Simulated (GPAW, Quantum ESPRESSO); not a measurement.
# Core-hole calculation of the O K edge in IrO2 (P4_2/mnm), part 2 of 3

Aim: the O K edge of IrO2 (P4_2/mnm) by two routes, a Lanczos recursion (XSpectra) and a sum over empty bands (GPAW), to see which features are robust.

Quantum ESPRESSO 7.5 and GPAW 26.7.0; core-hole supercells, plane-wave PAW PBE.

So far. Step 8 (Spectrum with XCH, O atom 3 (Quantum ESPRESSO)): The total-energy difference is 538.54 eV. One term is added: -8.91 eV, since the hole is spin-paired here and a spin-polarised one costs that much less in the free atom (computed apart). The photon energy is then 529.63 eV. The functional leaves an error of a few eV in such absolute values.

## Step 11: Spectrum without a core hole, O atom 3 (GPAW)

Without a hole the spectrum is the empty density of states of the right symmetry on the absorber, weighted by matrix elements. It needs only the small cell and serves as the baseline. The data set with a hole of occupation 0 only carries the core orbital.

Input file xas.py:

```python
import numpy as np
from ase import Atoms
from ase.parallel import parprint, paropen
from gpaw import GPAW, PW, FermiDirac, Mixer, MixerDif, setup_paths
from gpaw.test import gen
setup_paths.insert(0, '.')
gen('O', name='nch1s', xcname='PBE', corehole=(1, 0, 0), write_xml=True)
from gpaw.mpi import world
world.barrier()

atoms = Atoms('Ir2O4',
    cell=[[4.5051, 0, 0],
     [0, 4.5051, 0],
     [0, 0, 3.1586]],
    scaled_positions=[[0.5, 0.5, 0.5],
     [0, 0, 0],
     [0.8077, 0.1923, 0.5],
     [0.6923, 0.6923, 0],
     [0.1923, 0.8077, 0.5],
     [0.3077, 0.3077, 0]],
    pbc=True)
atoms.calc = calc = GPAW(legacy_gpaw=True, mode=PW(500, force_complex_dtype=True), xc='PBE', setups={2: 'nch1s'},
    kpts={'size': (8, 8, 11), 'gamma': True}, occupations=FermiDirac(0.1),
    charge=0, mixer=Mixer(0.1, 5, 50), maxiter=150,
    convergence={'density': 0.0001, 'eigenstates': 1e-6}, txt='scf.txt')
energy = atoms.get_potential_energy() + calc.get_reference_energy()
ef = calc.get_fermi_level()
out = dict(energy=energy, fermi=ef, forces=atoms.get_forces().tolist())
parprint(f'all-electron energy {energy:.4f} eV, Fermi level {ef:.4f} eV')
ev = np.array([[calc.get_eigenvalues(k, s) for k in range(len(calc.get_ibz_k_points()))] for s in range(calc.get_number_of_spins())])
out['homo'], out['lumo'], out['counts'] = ev[ev < ef].max(), ev[ev > ef].min(), sorted(set((ev < ef).sum((0, 2)).tolist()))
out['filled'] = (ev[:, 0] < ef).sum(1).tolist()

from ase.units import Ha
from gpaw.xas import dipole_matrix_elements
nb = int(calc.get_number_of_electrons() / 2) + 51
top, nb = nb, nb + 8 + nb // 12
nscf = calc.fixed_density(kpts={'size': (6, 6, 9), 'gamma': True}, nbands=nb,
    convergence={'bands': top, 'eigenstates': 5e-3}, maxiter=60, txt='nscf.txt')
cell = atoms.cell.array
ops = [cell.T @ U.T @ np.linalg.inv(cell.T) for U in nscf.wfs.kd.symmetry.op_scc]
E = np.arange(-25, 34, 0.1)
fwhm = np.interp(E, [4, 25], [0.9, 3.5])
Y, X, zero, highest = 0, 0, 1e9, 1e9
for spin in range(nscf.get_number_of_spins()):
    wfs = nscf.wfs
    mine = wfs.bd.get_slice()  # this rank's bands
    A = dipole_matrix_elements(wfs.setups[2])
    eps = np.zeros((wfs.kd.nibzkpts, nb))
    d = np.zeros((3, A.shape[1], wfs.kd.nibzkpts, nb), complex)
    for kpt in wfs.kpt_u:
        if kpt.s == spin and 2 in kpt.P_ani:
            eps[kpt.k, mine] = kpt.eps_n * Ha
            d[:, :, kpt.k, mine] = (kpt.weight * wfs.nspins / 2) ** 0.5 * np.inner(A, kpt.P_ani[2])
    world.sum(eps)
    world.sum(d)
    T = np.einsum('amkn,bmkn->abkn', d, d.conj()).real
    T = sum(np.einsum('ai,ijkn,bj->abkn', R, T, R) for R in ops) / len(ops)
    empty = eps > ef
    zero, highest = min(zero, eps[empty].min()), min(highest, eps[:, top - 1].min())
    lines = [(eps, T, empty)] if spin == 0 else lines + [(eps, T, empty)]
for eps, T, empty in lines:
    f = np.einsum('aakn->akn', T).reshape(3, -1)
    x = eps.ravel() - zero
    w = np.interp(x, E, fwhm) / 2.35482
    g = np.exp(-0.5 * ((E[:, None] - x) / w) ** 2) / (w * (2 * np.pi) ** 0.5)
    Y = Y + (f * empty.ravel()) @ g.T
    X = X + (f * ~empty.ravel()) @ g.T
out.update(E=E.round(2).tolist(), xas=Y.tolist(), xes=X.tolist(), zero=zero, valid=highest - zero, nk=len(eps), nb=nb)
for i in range(0, len(E), 10):
    parprint(f'{E[i]:7.2f}', *(f'{v:10.3e}' for v in Y[:, i]))
import json
with paropen('out.json', 'w') as f:
    json.dump(out, f)
```

Run with:

```bash
> OMP_NUM_THREADS=1 mpirun -n 4 gpaw python xas.py
```

The O K spectrum, O atom 3, no core hole (energy from the lowest empty level; intensity scaled to a mean of 1 over the first 20 eV; polarised curves are means over the symmetry-equivalent atoms):

| E (eV) | isotropic | ε ⊥ c | ε ∥ c |
| --- | --- | --- | --- |
| -2.0 | 0.00 | 0.00 | 0.00 |
| -1.4 | 0.00 | 0.00 | 0.00 |
| -0.8 | 0.05 | 0.08 | 0.00 |
| -0.2 | 0.79 | 1.16 | 0.04 |
| 0.4 | 1.47 | 2.16 | 0.09 |
| 1.0 | 0.59 | 0.75 | 0.28 |
| 1.6 | 0.62 | 0.46 | 0.94 |
| 2.2 | 1.12 | 0.79 | 1.79 |
| 2.8 | 1.54 | 0.96 | 2.71 |
| 3.4 | 2.42 | 1.48 | 4.29 |
| 4.0 | 2.50 | 1.96 | 3.59 |
| 4.6 | 1.42 | 1.55 | 1.17 |
| 5.2 | 0.45 | 0.57 | 0.21 |
| 5.8 | 0.23 | 0.27 | 0.15 |
| 6.4 | 0.25 | 0.26 | 0.23 |
| 7.0 | 0.39 | 0.39 | 0.38 |
| 7.6 | 0.62 | 0.63 | 0.62 |
| 8.2 | 0.92 | 0.90 | 0.95 |
| 8.8 | 1.20 | 1.11 | 1.36 |
| 9.4 | 1.38 | 1.19 | 1.74 |
| 10.0 | 1.49 | 1.19 | 2.10 |
| 10.6 | 1.54 | 1.14 | 2.33 |
| 11.2 | 1.44 | 1.06 | 2.19 |
| 11.8 | 1.26 | 1.03 | 1.72 |
| 12.4 | 1.17 | 1.15 | 1.22 |
| 13.0 | 1.21 | 1.38 | 0.87 |
| 13.6 | 1.25 | 1.54 | 0.67 |
| 14.2 | 1.19 | 1.51 | 0.55 |
| 14.8 | 1.05 | 1.34 | 0.47 |
| 15.4 | 0.88 | 1.10 | 0.43 |
| 16.0 | 0.71 | 0.85 | 0.44 |
| 16.6 | 0.59 | 0.66 | 0.47 |
| 17.2 | 0.51 | 0.50 | 0.53 |
| 17.8 | 0.45 | 0.39 | 0.57 |
| 18.4 | 0.41 | 0.32 | 0.59 |
| 19.0 | 0.39 | 0.31 | 0.56 |
| 19.6 | 0.40 | 0.35 | 0.49 |
| 20.2 | 0.42 | 0.42 | 0.42 |
| 20.8 | 0.47 | 0.52 | 0.36 |
| 21.4 | 0.52 | 0.61 | 0.33 |
| 22.0 | 0.55 | 0.67 | 0.32 |
| 22.6 | 0.57 | 0.68 | 0.33 |
| 23.2 | 0.56 | 0.66 | 0.36 |
| 23.8 | 0.54 | 0.61 | 0.40 |
| 24.4 | 0.53 | 0.58 | 0.44 |
| 25.0 | 0.54 | 0.57 | 0.49 |
| 25.6 | 0.56 | 0.58 | 0.52 |
| 26.2 | 0.58 | 0.60 | 0.54 |
| 26.8 | 0.59 | 0.60 | 0.56 |
| 27.4 | 0.58 | 0.58 | 0.58 |
| 28.0 | 0.56 | 0.54 | 0.60 |
| 28.6 | 0.55 | 0.51 | 0.63 |
| 29.2 | 0.54 | 0.48 | 0.67 |
| 29.8 | 0.55 | 0.47 | 0.71 |
| 30.4 | 0.57 | 0.47 | 0.76 |
| 31.0 | 0.60 | 0.48 | 0.83 |
| 31.6 | 0.63 | 0.49 | 0.91 |

Main maxima below 24 eV (height): 0.3 eV (1.52), 3.7 eV (2.65), 10.5 eV (1.54) and 13.5 eV (1.25). 

The same matrix elements for filled bands give the O K emission of O atom 3 (ground-state approximation; energy from the lowest empty level, largest value 1):

| E (eV) | emission |
| --- | --- |
| -24.00 | 0.00 |
| -23.25 | 0.00 |
| -22.50 | 0.00 |
| -21.75 | 0.00 |
| -21.00 | 0.00 |
| -20.25 | 0.00 |
| -19.50 | 0.00 |
| -18.75 | 0.00 |
| -18.00 | 0.00 |
| -17.25 | 0.00 |
| -16.50 | 0.00 |
| -15.75 | 0.00 |
| -15.00 | 0.00 |
| -14.25 | 0.00 |
| -13.50 | 0.00 |
| -12.75 | 0.00 |
| -12.00 | 0.00 |
| -11.25 | 0.00 |
| -10.50 | 0.01 |
| -9.75 | 0.10 |
| -9.00 | 0.33 |
| -8.25 | 0.81 |
| -7.50 | 0.64 |
| -6.75 | 0.53 |
| -6.00 | 0.78 |
| -5.25 | 1.00 |
| -4.50 | 0.87 |
| -3.75 | 0.73 |
| -3.00 | 0.40 |
| -2.25 | 0.28 |
| -1.50 | 0.41 |
| -0.75 | 0.32 |
| 0.00 | 0.18 |
| 0.75 | 0.01 |
| 1.50 | 0.00 |
| 2.25 | 0.00 |
| 3.00 | 0.00 |

Emission maxima: -8.0 eV (0.89), -5.2 eV (1.00) and -1.6 eV (0.41).

## Step 12: Reference energy of the supercell (GPAW)

Total energies of two programs can't be mixed, so the cell and mesh of GPAW's hole run get a reference energy of their own.

Input file scf.py:

```python
import numpy as np
from ase import Atoms
from ase.parallel import parprint, paropen
from gpaw import GPAW, PW, FermiDirac, Mixer, MixerDif, setup_paths
from gpaw.test import gen
setup_paths.insert(0, '.')
gen('O', name='nch1s', xcname='PBE', corehole=(1, 0, 0), write_xml=True)
from gpaw.mpi import world
world.barrier()

atoms = Atoms('Ir8O16',
    cell=[[-4.5051, 4.5051, 0],
     [-4.5051, -4.5051, 0],
     [4.5051, 0, 6.3172]],
    scaled_positions=[[0.125, 0.625, 0.25],
     [0.625, 0.125, 0.25],
     [0.375, 0.875, 0.75],
     [0.875, 0.375, 0.75],
     [0, 0, 0],
     [0.5, 0.5, 0],
     [0.25, 0.25, 0.5],
     [0.75, 0.75, 0.5],
     [0.8173, 0.625, 0.25],
     [0.3173, 0.125, 0.25],
     [0.0673, 0.875, 0.75],
     [0.5673, 0.375, 0.75],
     [0, 0.3077, 0],
     [0.5, 0.8077, 0],
     [0.25, 0.5577, 0.5],
     [0.75, 0.0577, 0.5],
     [0.4327, 0.625, 0.25],
     [0.9327, 0.125, 0.25],
     [0.6827, 0.875, 0.75],
     [0.1827, 0.375, 0.75],
     [0, 0.6923, 0],
     [0.5, 0.1923, 0],
     [0.25, 0.9423, 0.5],
     [0.75, 0.4423, 0.5]],
    pbc=True)
atoms.calc = calc = GPAW(legacy_gpaw=True, mode=PW(500, force_complex_dtype=True), xc='PBE', setups={8: 'nch1s'},
    kpts={'size': (4, 4, 4), 'gamma': True}, occupations=FermiDirac(0.1),
    charge=0, mixer=Mixer(0.1, 5, 50), maxiter=150,
    convergence={'density': 0.0001, 'eigenstates': 1e-6}, txt='scf.txt')
energy = atoms.get_potential_energy() + calc.get_reference_energy()
ef = calc.get_fermi_level()
out = dict(energy=energy, fermi=ef, forces=atoms.get_forces().tolist())
parprint(f'all-electron energy {energy:.4f} eV, Fermi level {ef:.4f} eV')
ev = np.array([[calc.get_eigenvalues(k, s) for k in range(len(calc.get_ibz_k_points()))] for s in range(calc.get_number_of_spins())])
out['homo'], out['lumo'], out['counts'] = ev[ev < ef].max(), ev[ev > ef].min(), sorted(set((ev < ef).sum((0, 2)).tolist()))
out['filled'] = (ev[:, 0] < ef).sum(1).tolist()
import json
with paropen('out.json', 'w') as f:
    json.dump(out, f)
```

Run with:

```bash
> OMP_NUM_THREADS=1 mpirun -n 4 gpaw python scf.py
```

Hardware: 4 MPI ranks.

Reference energy: -3908703.425 eV with the cores included.

## Step 13: Spectrum with XCH, O atom 3 (GPAW)

The holes are 6.4 Å apart. The excited electron is kept in the cell, where it fills the lowest empty states and screens the hole. After the field has converged, empty bands are computed with the density fixed and the dipole matrix elements are summed.

xas.py: that of step 11 with these lines changed.

```diff
@@ -6,3 +6,3 @@
 setup_paths.insert(0, '.')
-gen('O', name='nch1s', xcname='PBE', corehole=(1, 0, 0), write_xml=True)
+gen('O', name='fch1s', xcname='PBE', corehole=(1, 0, 1), write_xml=True)
 from gpaw.mpi import world
@@ -10,16 +10,34 @@
 
-atoms = Atoms('Ir2O4',
-    cell=[[4.5051, 0, 0],
-     [0, 4.5051, 0],
-     [0, 0, 3.1586]],
-    scaled_positions=[[0.5, 0.5, 0.5],
+atoms = Atoms('Ir8O16',
+    cell=[[-4.5051, 4.5051, 0],
+     [-4.5051, -4.5051, 0],
+     [4.5051, 0, 6.3172]],
+    scaled_positions=[[0.125, 0.625, 0.25],
+     [0.625, 0.125, 0.25],
+     [0.375, 0.875, 0.75],
+     [0.875, 0.375, 0.75],
      [0, 0, 0],
-     [0.8077, 0.1923, 0.5],
-     [0.6923, 0.6923, 0],
-     [0.1923, 0.8077, 0.5],
-     [0.3077, 0.3077, 0]],
+     [0.5, 0.5, 0],
+     [0.25, 0.25, 0.5],
+     [0.75, 0.75, 0.5],
+     [0.8173, 0.625, 0.25],
+     [0.3173, 0.125, 0.25],
+     [0.0673, 0.875, 0.75],
+     [0.5673, 0.375, 0.75],
+     [0, 0.3077, 0],
+     [0.5, 0.8077, 0],
+     [0.25, 0.5577, 0.5],
+     [0.75, 0.0577, 0.5],
+     [0.4327, 0.625, 0.25],
+     [0.9327, 0.125, 0.25],
+     [0.6827, 0.875, 0.75],
+     [0.1827, 0.375, 0.75],
+     [0, 0.6923, 0],
+     [0.5, 0.1923, 0],
+     [0.25, 0.9423, 0.5],
+     [0.75, 0.4423, 0.5]],
     pbc=True)
-atoms.calc = calc = GPAW(legacy_gpaw=True, mode=PW(500, force_complex_dtype=True), xc='PBE', setups={2: 'nch1s'},
-    kpts={'size': (8, 8, 11), 'gamma': True}, occupations=FermiDirac(0.1),
-    charge=0, mixer=Mixer(0.1, 5, 50), maxiter=150,
+atoms.calc = calc = GPAW(legacy_gpaw=True, mode=PW(500, force_complex_dtype=True), xc='PBE', setups={8: 'fch1s'},
+    kpts={'size': (4, 4, 4), 'gamma': True}, occupations=FermiDirac(0.1),
+    charge=-1, mixer=Mixer(0.1, 5, 50), maxiter=150,
     convergence={'density': 0.0001, 'eigenstates': 1e-6}, txt='scf.txt')
@@ -35,5 +53,5 @@
 from gpaw.xas import dipole_matrix_elements
-nb = int(calc.get_number_of_electrons() / 2) + 51
+nb = int(calc.get_number_of_electrons() / 2) + 195
 top, nb = nb, nb + 8 + nb // 12
-nscf = calc.fixed_density(kpts={'size': (6, 6, 9), 'gamma': True}, nbands=nb,
+nscf = calc.fixed_density(kpts={'size': (5, 5, 5), 'gamma': True}, nbands=nb,
     convergence={'bands': top, 'eigenstates': 5e-3}, maxiter=60, txt='nscf.txt')
@@ -41,3 +59,3 @@
 ops = [cell.T @ U.T @ np.linalg.inv(cell.T) for U in nscf.wfs.kd.symmetry.op_scc]
-E = np.arange(-25, 34, 0.1)
+E = np.arange(-6, 34, 0.1)
 fwhm = np.interp(E, [4, 25], [0.9, 3.5])
@@ -47,3 +65,3 @@
     mine = wfs.bd.get_slice()  # this rank's bands
-    A = dipole_matrix_elements(wfs.setups[2])
+    A = dipole_matrix_elements(wfs.setups[8])
     eps = np.zeros((wfs.kd.nibzkpts, nb))
@@ -51,5 +69,5 @@
     for kpt in wfs.kpt_u:
-        if kpt.s == spin and 2 in kpt.P_ani:
+        if kpt.s == spin and 8 in kpt.P_ani:
             eps[kpt.k, mine] = kpt.eps_n * Ha
-            d[:, :, kpt.k, mine] = (kpt.weight * wfs.nspins / 2) ** 0.5 * np.inner(A, kpt.P_ani[2])
+            d[:, :, kpt.k, mine] = (kpt.weight * wfs.nspins / 2) ** 0.5 * np.inner(A, kpt.P_ani[8])
     world.sum(eps)
```

Run with:

```bash
> OMP_NUM_THREADS=1 mpirun -n 4 gpaw python xas.py
```

Hardware: 4 MPI ranks.

The O K spectrum, O atom 3, excited-electron core hole (neutral cell) (energy from the lowest empty level; intensity scaled to a mean of 1 over the first 20 eV; polarised curves are means over the symmetry-equivalent atoms):

| E (eV) | isotropic | ε ⊥ c | ε ∥ c |
| --- | --- | --- | --- |
| -2.0 | 0.00 | 0.00 | 0.00 |
| -1.5 | 0.00 | 0.00 | 0.00 |
| -1.0 | 0.00 | 0.00 | 0.00 |
| -0.5 | 0.05 | 0.07 | 0.01 |
| 0.0 | 0.22 | 0.29 | 0.06 |
| 0.5 | 0.30 | 0.35 | 0.19 |
| 1.0 | 0.60 | 0.44 | 0.92 |
| 1.5 | 1.52 | 0.95 | 2.65 |
| 2.0 | 2.35 | 1.51 | 4.02 |
| 2.5 | 2.55 | 1.86 | 3.93 |
| 3.0 | 2.47 | 2.08 | 3.27 |
| 3.5 | 1.89 | 1.77 | 2.12 |
| 4.0 | 1.05 | 1.08 | 1.00 |
| 4.5 | 0.50 | 0.53 | 0.44 |
| 5.0 | 0.27 | 0.33 | 0.15 |
| 5.5 | 0.19 | 0.24 | 0.11 |
| 6.0 | 0.20 | 0.21 | 0.19 |
| 6.5 | 0.34 | 0.32 | 0.37 |
| 7.0 | 0.61 | 0.58 | 0.69 |
| 7.5 | 1.00 | 0.92 | 1.15 |
| 8.0 | 1.41 | 1.28 | 1.66 |
| 8.5 | 1.68 | 1.49 | 2.06 |
| 9.0 | 1.76 | 1.50 | 2.28 |
| 9.5 | 1.72 | 1.43 | 2.32 |
| 10.0 | 1.63 | 1.35 | 2.19 |
| 10.5 | 1.47 | 1.26 | 1.90 |
| 11.0 | 1.28 | 1.17 | 1.50 |
| 11.5 | 1.14 | 1.16 | 1.11 |
| 12.0 | 1.11 | 1.26 | 0.81 |
| 12.5 | 1.16 | 1.43 | 0.63 |
| 13.0 | 1.19 | 1.52 | 0.53 |
| 13.5 | 1.13 | 1.46 | 0.46 |
| 14.0 | 1.01 | 1.31 | 0.42 |
| 14.5 | 0.88 | 1.12 | 0.40 |
| 15.0 | 0.75 | 0.93 | 0.39 |
| 15.5 | 0.63 | 0.75 | 0.40 |
| 16.0 | 0.55 | 0.61 | 0.43 |
| 16.5 | 0.50 | 0.50 | 0.49 |
| 17.0 | 0.47 | 0.42 | 0.55 |
| 17.5 | 0.44 | 0.37 | 0.60 |
| 18.0 | 0.43 | 0.33 | 0.63 |
| 18.5 | 0.42 | 0.33 | 0.61 |
| 19.0 | 0.43 | 0.36 | 0.57 |
| 19.5 | 0.46 | 0.43 | 0.51 |
| 20.0 | 0.50 | 0.52 | 0.45 |
| 20.5 | 0.56 | 0.63 | 0.41 |
| 21.0 | 0.61 | 0.72 | 0.39 |
| 21.5 | 0.66 | 0.79 | 0.39 |
| 22.0 | 0.68 | 0.82 | 0.40 |
| 22.5 | 0.69 | 0.82 | 0.43 |
| 23.0 | 0.68 | 0.79 | 0.48 |
| 23.5 | 0.67 | 0.74 | 0.53 |
| 24.0 | 0.67 | 0.71 | 0.59 |
| 24.5 | 0.68 | 0.69 | 0.65 |
| 25.0 | 0.70 | 0.69 | 0.70 |
| 25.5 | 0.72 | 0.71 | 0.74 |
| 26.0 | 0.73 | 0.71 | 0.77 |
| 26.5 | 0.73 | 0.71 | 0.78 |
| 27.0 | 0.73 | 0.69 | 0.80 |
| 27.5 | 0.71 | 0.66 | 0.83 |
| 28.0 | 0.70 | 0.62 | 0.87 |
| 28.5 | 0.71 | 0.60 | 0.91 |
| 29.0 | 0.72 | 0.60 | 0.97 |
| 29.5 | 0.74 | 0.60 | 1.03 |
| 30.0 | 0.78 | 0.62 | 1.09 |
| 30.5 | 0.81 | 0.64 | 1.16 |
| 31.0 | 0.86 | 0.67 | 1.22 |
| 31.5 | 0.90 | 0.71 | 1.27 |
| 32.0 | 0.94 | 0.76 | 1.30 |

Main maxima below 24 eV (height): 2.6 eV (2.56), 9.0 eV (1.76) and 12.9 eV (1.19). 

The total-energy difference is 538.73 eV. With the free-atom term of -8.91 eV for this edge, the photon energy is 529.82 eV.

[end of part 2 of 3]

[Logs are printed without paths, hosts, clocks, repeated set-up lines and the standing remarks that a program may print on its own settings, such as how far it seeks lower states.]

[Hosts, paths, dates, database ids (printed as entryN), source tags and the programs' standing remarks are cut or masked in the printed files.]

[Lists of maxima count a maximum above −3 eV only where it reaches 4 % of the highest in the window and stands out from its surroundings by 2 % of it (1.5 % where it reaches 55 %); shoulders and weaker maxima are passed over, and of the rest the first, up to two pre-edge ones and the few strongest are named.]
